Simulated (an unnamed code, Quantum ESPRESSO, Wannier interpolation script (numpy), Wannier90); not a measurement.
# Do two codes agree on the Hall response of AlFe3?, part 2 of 2

Aim: run one cell of AlFe3 through two programs and see how far the Hall conductivities agree, and at what cost.

unnamed code, and Quantum ESPRESSO with Wannier90; PBE, plane waves, spinors with spin–orbit coupling; Wannier interpolation.

So far. Step 4 (Berry-phase sums): On the meshes from coarse to fine the Hall conductivity along the spin axis at 300 K reads -544, -535 and -499 S/cm. The last step changes it by about 7 %. Step 5 (Self-consistent run, Quantum ESPRESSO): The run ends ferromagnetic, in the typed pattern.

### Step 7. Overlaps, projections and spin matrices

Level of this step: PBE plane-wave DFT on spinors with spin-orbit coupling, PseudoDojo norm-conserving fully relativistic potentials; Wannier functions (Quantum ESPRESSO).

Overlaps between neighbouring points give spreads and the position operator; the spin matrices serve the spin current.

Input file pw2wan.in:

```
&inputpp
  outdir = './tmp', prefix = 'w', seedname = 'w'
  write_mmn = .true., write_amn = .true., write_spn = .true., spn_formatted = .true.
/
```

Launch:

```sh
$ OMP_NUM_THREADS=1 mpirun -n 8 pw2wannier90.x -in pw2wan.in > pw2wannier90.out
```

Log:

```text
[excerpt: banner, timings and solver notes left out]
[banner, memory and clock lines left out]
     Reading nscf_save data
     ./tmp/w.save/
     IMPORTANT: XC functional enforced from input :
     Exchange-correlation= PBE
                           (   1   4   3   4   0   0   0)
     Any further DFT definition will be discarded
     Please, verify this is what you really want
     Reading collected, re-writing distributed wavefunctions
      Spin CASE ( non-collinear )
  Wannier mode is: standalone
  -----------------
  *** Reading nnkp
  -----------------
[...]
0.000000    0.000000    0.000000  1  1  1    1.000000
[... cut ...]
  *** Compute  A projections
  Number of local k points =       64
  AMN calculated
  ---------------
  *** Compute  M
  ---------------
  Number of local k points =       64
  MMN calculated
  ------------------
  *** Compute  Spin
  ------------------
  Number of local k points =       64
  SPIN calculated
  *** Orbital terms are not computed
  *** SHC terms are not computed
  ----------------
  *** Write bands
  ----------------
  *** Plot info is not printed
  *** Parity info is not printed
  ------------
  *** Stop pp
  ------------
     Internal routines:
     Internal routines:
```

### Step 8. Wannier90

The subspace is chosen for smoothness across the zone with the frozen states kept; with no localisation steps the functions are the projections of the trial orbitals on that subspace.

Input file w.win:

```
num_wann = 62
num_bands = 126
exclude_bands = 1-24
dis_win_max = 59.04
dis_froz_max = 18.84
dis_num_iter = 100
dis_conv_tol = 1e-7
dis_mix_ratio = 0.8
num_iter = 0
conv_tol = 1e-6
conv_window = 4
num_print_cycles = 50
guiding_centres = true
spinors = true
spn_formatted = true
write_u_matrices = true
begin projections
f=0.000000,0.000000,0.000000:s;p
f=0.500000,0.500000,0.500000:s;p;d
f=0.250000,0.250000,0.250000:s;p;d
f=0.750000,0.750000,0.750000:s;p;d
end projections
begin unit_cell_cart
ang
 0.00000000 2.88714215 2.88714215
 2.88714215 0.00000000 2.88714215
 2.88714215 2.88714215 0.00000000
end unit_cell_cart
begin atoms_frac
Al 0.00000000 0.00000000 0.00000000
Fe 0.50000000 0.50000000 0.50000000
Fe 0.25000000 0.25000000 0.25000000
Fe 0.75000000 0.75000000 0.75000000
end atoms_frac
mp_grid = 4 4 4
begin kpoints
 0.0000000000 0.0000000000 0.0000000000
 0.0000000000 0.0000000000 0.2500000000
 0.0000000000 0.0000000000 0.5000000000
 ... (the rest of the uniform mesh)
end kpoints
```

Launch:

```sh
$ OMP_NUM_THREADS=1 mpirun -n 8 wannier90.x w > wannier90.out
```

Log:

```text
[excerpt: banners, tables of k-points and intermediate centres left out]
                                    SYSTEM
                                    ------
                              Lattice Vectors (Ang)
                    a_1     0.000000   2.887142   2.887142
                    a_2     2.887142   0.000000   2.887142
                    a_3     2.887142   2.887142   0.000000
                   Unit Cell Volume:      48.13207  (Ang^3)
                        Reciprocal-Space Vectors (Ang^-1)
                    b_1    -1.088132   1.088132   1.088132
[...]
 All done: wannier90 exiting
```

Wannier90's subspace iteration was stopped at its cap, which is common practice; the check of the interpolation is the first test of the model.

Read from the output:

```yaml
gauge_invariant_spread: 38.80 Å²
diagonal_spread: 9.55e-4 Å²
off_diagonal_spread: 31.80 Å²
total_spread: 70.60 Å²
```

Interpolated by postw90 (geninterp) along a path through the zone, the model misses the run's bands near the Fermi energy by 12 meV r.m.s. (101 meV at most).

### Step 9. Interpolation on dense meshes

The same sums are made on Wannier90's model.

A script takes Wannier90's subspace and gauge as they are, with no iterations of its own, and reads the exact spin matrices. Pairs of states closer than 0.02 eV are damped in the spin and orbital sums (the key broadening serves the optics alone). Meshes are rounded to multiples of the Wannier mesh, and the results are averaged over the point group, which imposes its zeros and equalities. The key l_leaves_out drops the listed p shells from the orbital operator. Vectors are given as (σ_yz, σ_zx, σ_xy). The axis is that of the majority spin, which the programs print as a positive magnetization (up less down electrons); the magnetic moment of electrons points against their spin, so papers that count along it give the other sign.

Input file berry.in:

```
seed = w
model = wannier90
reduce_mesh = true
fermi_energy = 15.84453
temperature = 300
threads = 8
electrons = 27
moments = -0.069 -0.069 0.000  1.746 1.746 -0.000  1.516 1.516 0.000  1.516 1.516 0.000
meshes = 20 20 20  40 40 40  64 64 64
outer_window = 6.01 59.04
frozen_window = 6.01 18.84
l_leaves_out = 4 7 10  # p shells of the metals
broadening = 0.05
plane = -0.0 -0.5 -0.5  0 1 0  0 0 1
plane_points = 61
node_window = 0.2
node_mesh = 10
```

Launch:

```sh
$ python berry.py berry.in
```

Log:

```text
Wannier interpolation of Berry-phase quantities

 bands 126, functions 62, k-points 64 (4 4 4), neighbours 8
 states in the outer window: 113 to 124; frozen: 32 to 38
 subspace: Omega_I = 38.8020 A^2 [...]; least singular value of the projections 2.64e-01; [...]; share on the trial orbitals 0.9756
 total spread 70.6019 A^2
   n      centre (A)                     spread (A^2)
   1    0.0000    0.0000    0.0000     1.2768
   2    0.0000    0.0000    0.0000     1.2768
   3    0.0000    0.0000    0.0000     1.3023
   4    0.0000    0.0000    0.0000     1.3023
   5    0.0000    0.0000    0.0000     1.3023
   6    0.0000    0.0000    0.0000     1.3023
[...]
sums are averaged over 8 operations of the point group (4 with time reversal)
 Fermi level of the model for 27 electrons at 300 K: 15.8154 eV (-29 meV from the typed one)
 model ready after 13 s

 anomalous Hall conductivity at the Fermi level (S/cm)
   mesh            T = 0: yz          zx          xy    |  T: yz          zx          xy       seconds   points summed
   20   20   20       -256.5      -256.5         0.0  |      -346.2      -346.2         0.0      10.6      8000
   40   40   40       -295.9      -295.9         0.0  |      -303.6      -303.6         0.0      14.9     10944
   64   64   64       -386.1      -386.1         0.0  |      -376.5      -376.5         0.0      50.6     39744
 mesh 20 20 20: spin Hall z:xy x:yz y:zx      71.0     -59.8     -71.2; orbital    1747.9    1738.2    1748.1; Nernst  -2.405  -2.405   0.000
 mesh 40 40 40: spin Hall z:xy x:yz y:zx     101.5     -43.8     -61.6; orbital    1753.0    1738.7    1739.8; Nernst  -2.939  -2.939   0.000
 mesh 64 64 64: spin Hall z:xy x:yz y:zx      83.7     -51.0     -66.6; orbital    1755.1    1741.1    1743.9; Nernst  -2.194  -2.194   0.000
 largest part removed by the averaging on the shifted mesh 20 20 20 (noise of model and mesh): ahc 48, shc 46, ohc 46

 at the Fermi level, T = 300 K: states below 27.000, density of states 4.127 /eV a cell
 anomalous Nernst conductivity yz zx xy (A/(m K)):    -2.194    -2.194     0.000
 plasma energies xx yy zz (eV):    4.571    4.571    4.578
 spin moment of the model (muB):    4.529    4.529    0.000
 orbital moment about the atoms (muB):   0.1660   0.1660   0.0000
 spin Hall conductivity ((hbar/e) S/cm); rows current, columns field
   x         0.0        0.0      126.0
             0.0        0.0      -51.0
          -126.3       66.6        0.0
   y         0.0        0.0       51.0
             0.0        0.0     -126.0
           -66.6      126.3        0.0
   z         0.5       83.7        0.0
           -83.7       -0.5        0.0
             0.0        0.0        0.0
 orbital (atom-centred) Hall conductivity ((hbar/e) S/cm); rows current, columns field
   x         0.0        0.0      -11.3
             0.0        0.0     1741.1
           -16.2    -1743.9        0.0
   y         0.0        0.0    -1741.1
             0.0        0.0       11.3
          1743.9       16.2        0.0
   z       -21.4     1755.1        0.0
         -1755.1       21.4        0.0
             0.0        0.0        0.0
[...]
curvature map on 61 x 61 points: largest |Omega| x y z (A^2)     2073.8      808.5      650.7

 touching points of neighbouring bands within 0.2 eV: 40 found (20 s; the search isn't exhaustive)
    k (fractional)              lower band  E-EF (eV)  Chern number
   0.4796   0.0307   0.2374       26      -0.178 line or unresolved
   0.0307   0.4796   0.2374       26      -0.178 line or unresolved
   0.3319   0.3075   0.0000       26       0.123 line or unresolved
  -0.3634  -0.3605   0.0000       26       0.051 line or unresolved
   0.4318   0.4318  -0.1363       28      -0.152 line or unresolved
  -0.0717   0.4134   0.1949       27      -0.041 line or unresolved
   0.4134  -0.0717   0.1949       27      -0.041 line or unresolved
   0.4200   0.4200   0.0074       28       0.025 line or unresolved
  -0.4613   0.0276   0.0000       28      -0.024 line or unresolved
   0.0276  -0.4613   0.0000       28      -0.024 line or unresolved
   0.4896   0.4347   0.0000       29       0.010 line or unresolved
   0.4348   0.4896   0.0000       29       0.010 line or unresolved
   0.4197  -0.4843   0.4158       28      -0.023 line or unresolved
  -0.4843   0.4197   0.4158       28      -0.023 line or unresolved
  -0.1784   0.4244   0.0000       27      -0.162 line or unresolved
   0.4245  -0.1784   0.0000       27      -0.162 line or unresolved
   0.2252  -0.3782   0.0000       27      -0.180 line or unresolved
  -0.3782   0.2252   0.0000       27      -0.180 line or unresolved
   0.2285   0.4468   0.0000       27      -0.051 line or unresolved
   0.4468   0.2285   0.0000       27      -0.051 line or unresolved
   0.3632   0.3579   0.0000       26       0.053 line or unresolved
   0.2424   0.4106   0.4109       26      -0.007 line or unresolved
   0.4106   0.2424   0.4109       26      -0.007 line or unresolved
   0.4284  -0.0825  -0.4889       29      -0.050 line or unresolved
  -0.0825   0.4284  -0.4889       29      -0.050 line or unresolved
  -0.2896   0.3140   0.0000       26      -0.189 line or unresolved
   0.3140  -0.2896   0.0000       26      -0.189 line or unresolved
   0.4107  -0.2372  -0.2782       26      -0.200 line or unresolved
  -0.2372   0.4107  -0.2782       26      -0.200 line or unresolved
  -0.0307  -0.4796  -0.2374       26      -0.178 line or unresolved
  -0.4796  -0.0307  -0.2374       26      -0.178 line or unresolved
  -0.4318  -0.4318   0.1363       28      -0.152 line or unresolved
  -0.2424  -0.4106  -0.4109       26      -0.007 line or unresolved
  -0.4106  -0.2424  -0.4109       26      -0.007 line or unresolved
  -0.1378   0.4236   0.4873       27      -0.190 line or unresolved
   0.4236  -0.1378   0.4873       27      -0.190 line or unresolved
   0.0826  -0.4065  -0.4889       29      -0.050 line or unresolved
  -0.4065   0.0826  -0.4889       29      -0.050 line or unresolved
  -0.1172   0.3587   0.0000       26      -0.123 line or unresolved
   0.3587  -0.1172   0.0000       26      -0.123 line or unresolved

 done after 127 s
```

Elapsed: 2.1 min, on 8 threads; peak memory 0.98 GiB; 12 min of CPU time.

Counting electrons on the dense mesh moves the Fermi energy by -29 meV from the typed one; the mesh and smearing of the self-consistent run and the miss of the model all enter. All sums of the script use the moved value.

The model follows the run's bands within 1.5 eV of the Fermi energy to 12 meV r.m.s. and 101 meV at worst, inside the 50 and 400 meV that were set as limits.

On the meshes from coarse to fine the Hall conductivity along the spin axis at 300 K reads -490, -429 and -532 S/cm. The last step changes it by about 19 %, so the sum is not converged.

### Step 10. Side by side

Potentials: norm-conserving in the unnamed code, norm-conserving in Quantum ESPRESSO (the same PseudoDojo files). Cutoffs 980 and 1047.6 eV, self-consistent meshes 6×6×6 and 6×6×6, smearing 0.05 and 0.05 eV.

```tsv
quantity	unnamed code	Quantum ESPRESSO
Hall conductivity along the spin axis (S/cm)	-499	-532
miss along the path near the Fermi energy, r.m.s. (eV)	0.01327	0.0117
```

The runs together, line yz. Table of anomalous Hall conductivity, yz by shift of the Fermi energy, zero at the neutral filling:

```tsv
shift of the Fermi energy (eV)	unnamed code (S/cm)	Quantum ESPRESSO (S/cm)
-1.50	-445	-422
-1.35	7.1	52.1
-1.20	-113	-67.8
-1.05	-99.1	-68.2
-0.95	3.8	-13.7
-0.80	-397	-409
-0.65	-816	-888
-0.50	-823	-801
-0.35	-601	-602
-0.20	-234	-270
-0.05	-523	-520
0.00	-353	-376
0.05	-189	-218
0.20	-50.6	-21.2
0.35	-74.8	-20.9
0.50	-134	-103
0.65	-115	-84.5
0.80	-29.4	-15.4
0.95	-44.3	-48.8
1.05	-88	-69.6
1.20	-174	-108
1.35	-426	-132
1.50	-500	-238
```

### Step 11. What came out

```yaml
hall_conductivity_along_the_spin_axis_dft: -499 S/cm
hall_conductivity_along_the_spin_axis_quantum_espresso: -532 S/cm
```

In words: The Hall conductivities, -499 and -532, differ by 6.2 % of the larger, which lies inside the last mesh step of the sums (103), so no difference between the programs is shown. A shift of the Fermi energy by ±0.1 eV moves the largest component of the unnamed-code model between -576 and -91.3 S/cm, so doping, disorder or another functional can change it much. Leaving out the off-diagonal position elements (the tight-binding limit) moves the Hall vector by 0.014 %. In doubt for Quantum ESPRESSO: the Hall value (not converged in the mesh). Over the scan the two curves (yz) lie furthest apart at a shift of 1.45 eV (-338 against -27.5), which is 29 % of the larger curve's peak. Both models are summed by one script on like meshes, so this tests the states and the Wannier functions, not the sum. The spin operators differ too: projected for the unnamed code, exact for Quantum ESPRESSO. postw90, at 0 K, on coarse meshes and at the typed Fermi energy (+29 meV from the one used above), gives a Hall vector of (-296, -296, -1) S/cm on 20×20×20; sums at 0 K on such meshes scatter, so these are rough checks. The self-consistent runs give net moments of 6.42 and 6.42 μB a cell. No headline spin Hall value is taken, since the listed components don't have their spin along these moments. Only the intrinsic part is computed; wherever there are carriers, scattering adds side-jump and skew parts of either sign. The typed magnetic state was kept; it was not shown to be the lowest, and a real sample may order otherwise. The cell comes from a database of computed structures and need not be a phase that has been made.

[Logs and program files are shortened in this print: banners, set-up blocks, solver, clock and traceback lines can be left out without a mark of their own.]

[Logs are printed without paths, hosts, clocks, repeated set-up lines and the standing remarks that a program may print on its own settings, such as how far it seeks lower states.]

[Hosts, paths, dates, database ids (printed as entryN), source tags and the programs' standing remarks are cut or masked in the printed files.]

[Where a cell is said to come from a database of computed structures, the database is the Materials Project.]

[Lattice constants of own cells that a recipe calls measured were typed without a cited source.]

[This study's Quantum ESPRESSO runs used version 7.5.]
